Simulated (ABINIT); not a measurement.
# Excitons of LiCl (Fm-3m): kernels and approximations, part 2 of 2

How far does the k mesh set the exciton binding of LiCl (Fm-3m)?

ABINIT 10.8.3; PBE and many-body steps on it, plane waves. Known limits of the many-body steps: not at the basis limit; bindings not settled in the k mesh.

So far. Step 12 (Empty states on the mesh, 10×10×10 mesh, 19 bands): On this mesh the gap is 6.310 eV.

**13. Denser, shifted k mesh (10×10×10)**

This step: Bethe-Salpeter equation on PBE with a scissors shift, plane waves, norm-conserving pseudopotentials.

run.abi

```
acell 3*1.0 Angstrom
rprim 
  0.000000000000 2.571500000000 2.571500000000
  2.571500000000 0.000000000000 2.571500000000
  2.571500000000 2.571500000000 -0.000000000000
ntypat 2
znucl 3 17
natom 2
typat 1 2
xred 
  0.000000000000 0.000000000000 0.000000000000
  0.500000000000 0.500000000000 0.500000000000
pp_dirpath "pseudos"
pseudos "Li.upf, Cl.upf"
ecut 33
ngkpt 10 10 10
nshiftk 1
shiftk 0.11 0.21 0.31
kptopt 3
chksymbreak 0
istwfk *1
occopt 1
irdwfk 1
optdriver 99
bs_calctype 1
mbpt_sciss 2.723 eV
bs_loband 3
nband 7
bs_exchange_term 1
bs_coulomb_term 21
bs_coupling 0
bs_algorithm 2
bs_freq_mesh 0 15 0.1 eV
zcut 0.15 eV
ecuteps 3
ecutwfn 16.5
inclvkb 2
mdf_epsinf 2.95
irdden 1
bs_haydock_niter 300
bs_haydock_tol -0.02 0
indata_prefix "in"
outdata_prefix "out"
tmpdata_prefix "tmp"
```

Launch:

```console
> OMP_NUM_THREADS=1 mpirun -n 8 abinit run.abi > log
```

The job ended after 4.1 min (8 MPI ranks of AMD EPYC 7B13 (Zen 3), shared host; peak memory 4.6 GiB).

This step gave:

```yaml
direct_gap_of_the_transition_levels: 9.035 eV
transitions_in_the_window: 6000
coulomb_term_of_one_mesh_cell: 0.4274 eV
```

The ε₂ has structure finer than the step of the table below, so its rows give means over 0.5 eV, whole bins alone (the curve runs from 0 to 15 eV). Peaks (eV: height): BSE 8.40: 9.78, 11.80: 4.71; no electron-hole interaction 11.80: 6.18, 12.60: 6.05; Kohn-Sham, no shift 9.00: 6.21, 9.90: 6.05.

Mean over the three Cartesian directions of q; broadening 0.15 eV; transition window only. Limits: finite bands, cutoff and mesh; exciton not shown settled in the k mesh. Table of ε₂ by photon energy; means over each step:

```csv
photon energy (eV),BSE,no electron-hole interaction,"Kohn-Sham, no shift"
0.5,0.00218,0.00128,0.00291
1.0,0.00444,0.00260,0.00595
1.5,0.00685,0.00397,0.00926
2.0,0.00953,0.00541,0.0130
2.5,0.0126,0.00704,0.0174
3.0,0.0162,0.00883,0.0228
3.5,0.0207,0.0109,0.0297
4.0,0.0263,0.0133,0.0390
4.5,0.0337,0.0162,0.0524
5.0,0.0440,0.0197,0.0732
5.5,0.0591,0.0242,0.111
6.0,0.0828,0.0299,0.211
6.5,0.125,0.0377,0.628
7.0,0.213,0.0487,1.84
7.5,0.474,0.0653,3.75
8.0,2.56,0.0931,3.97
8.5,7.33,0.152,4.47
9.0,5.37,0.379,5.82
9.5,2.35,1.14,4.76
10.0,2.55,3.02,5.61
10.5,3.49,3.90,4.16
11.0,2.77,4.27,2.83
11.5,3.15,5.23,2.05
12.0,4.12,5.31,1.28
12.5,2.99,5.35,0.423
13.0,1.92,4.81,0.150
13.5,1.54,3.49,0.0887
14.0,0.749,2.26,0.0622
14.5,0.295,1.70,0.0469
```

**14. Window without empty bands**

Changes to run.abi since step 13:

```diff
@@ -15,6 +15,6 @@
 ecut 33
-ngkpt 10 10 10
+ngkpt 6 6 6
 nshiftk 1
-shiftk 0.11 0.21 0.31
-kptopt 3
+shiftk 0 0 0
+kptopt 1
 chksymbreak 0
@@ -27,16 +27,13 @@
 bs_loband 3
-nband 7
+nband 5
 bs_exchange_term 1
-bs_coulomb_term 21
+bs_coulomb_term 11
 bs_coupling 0
-bs_algorithm 2
-bs_freq_mesh 0 15 0.1 eV
+bs_algorithm 1
+bs_freq_mesh 0 12 0.1 eV
 zcut 0.15 eV
-ecuteps 3
+ecuteps 4
 ecutwfn 16.5
 inclvkb 2
-mdf_epsinf 2.95
-irdden 1
-bs_haydock_niter 300
-bs_haydock_tol -0.02 0
+irdscr 1
 indata_prefix "in"
```

Wall time 1.8 s (8 MPI ranks); peak memory 0.06 GiB.

The run stopped with an error after 1.8 s.

The program's words: BSp%nbnds cannot be smaller than homo while BSp%nbnds = 5 and Dtset%nelect =    10.00

The fault put into this input: window without empty bands.

**15. The runs together**

Times are wall times on 8 MPI ranks of AMD EPYC 7B13 (Zen 3), shared host, good to a factor of about two.

```csv
run,mesh,transitions,broadening (eV),direct gap (eV),lowest state (eV),binding (eV),mesh cell's term (eV),tallest peak (eV),height,time
excitons,6×6×6,1944,0.15,9.008,8.060,0.948,0.764,8.60,8.44,38 s
triplet (no exchange term),6×6×6,1296,0.15,9.008,7.997,1.011,0.764,-,-,15 s
beyond Tamm-Dancoff,6×6×6,1296,0.15,9.008,8.070,0.938,0.764,8.60,8.21,77 s
model screening,6×6×6,1944,0.15,9.008,-,-,0.712,8.70,10.1,17 s
"denser, shifted k mesh (8×8×8)",8×8×8,6144,0.15,9.050,-,-,0.534,8.30,11.7,4 min
"denser, shifted k mesh (10×10×10)",10×10×10,6000,0.15,9.035,-,-,0.427,8.40,9.78,4.1 min
```

**16. Outcome**

| Property | Result |
| --- | --- |
| excitons | lowest state 8.060 eV (not settled in the k mesh) |
| triplet (no exchange term) | lowest state 7.997 eV (not settled in the k mesh) |
| beyond Tamm-Dancoff | lowest state 8.070 eV (not settled in the k mesh) |
| model screening | tallest peak 8.7 eV |
| denser, shifted k mesh (8×8×8) | tallest peak 8.3 eV |
| denser, shifted k mesh (10×10×10) | tallest peak 8.4 eV |

On the 6×6×6 mesh the lowest exciton lies at 8.060 eV, 0.948 eV below the direct gap; one cell of the mesh carries a screened Coulomb term of 0.76 eV, so this binding is not shown settled. Triplet (no exchange term), against «excitons (6×6×6)»: the lowest state moves by −0.063 eV (keys changed: nband, bs_exchange_term and bs_freq_mesh). Triplets are dark. Beyond Tamm-Dancoff, against «excitons (6×6×6)»: the lowest state moves by +0.010 eV (keys changed: nband, bs_coupling and bs_freq_mesh). Model screening, against «excitons (6×6×6)»: the tallest peak goes from 8.60 eV to 8.70 eV (keys changed: bs_coulomb_term, bs_algorithm, irdscr, mdf_epsinf, irdden, bs_haydock_niter and bs_haydock_tol). Denser, shifted k mesh (8×8×8), against «model screening (6×6×6)»: the tallest peak goes from 8.70 eV to 8.30 eV (keys changed: ngkpt, shiftk, kptopt, nband, ecuteps and the band window). Denser, shifted k mesh (10×10×10), against «denser, shifted k mesh (8×8×8)»: the tallest peak goes from 8.30 eV to 8.40 eV (keys changed: ngkpt, nband and the band window). For «beyond Tamm-Dancoff» the program prints the energy to 0.01 eV alone, so further digits and smaller shifts mean nothing. A rigid shift treats all transitions alike. In the G0W0 table the openings from the upper filled bands to the empty bands at the same k run from +2.72 to +3.21 eV (median +3.21), where the shift is +2.72 eV, so peaks stand off by such differences. Lines within a few meV of each other can be one level split by numerical noise, or distinct levels. Screening is static and electronic alone, and only transitions inside the band window count.

[Paths, hosts, dates, memory and timing lines, banners, echoed tables and standing remarks are left out of the program output.]

[Logs are printed without paths, hosts, clocks, repeated set-up lines and the standing remarks that a program may print on its own settings, such as how far it seeks lower states.]

[Runs of the session that timed out or met a known fault of the program may be left out.]

[Hosts, paths, dates, database ids (printed as entryN), source tags and the programs' standing remarks are cut or masked in the printed files.]

[G0W0 gaps are taken among the corrected bands and points alone; a level outside them can change the order at an edge.]

[Where the unnamed code stands beside ABINIT at settings called matched, ABINIT's density can come from a denser mesh and the files from another edition; pairs whose starting gaps differed by over 0.03 eV were left out, so agreement reads better than it is.]
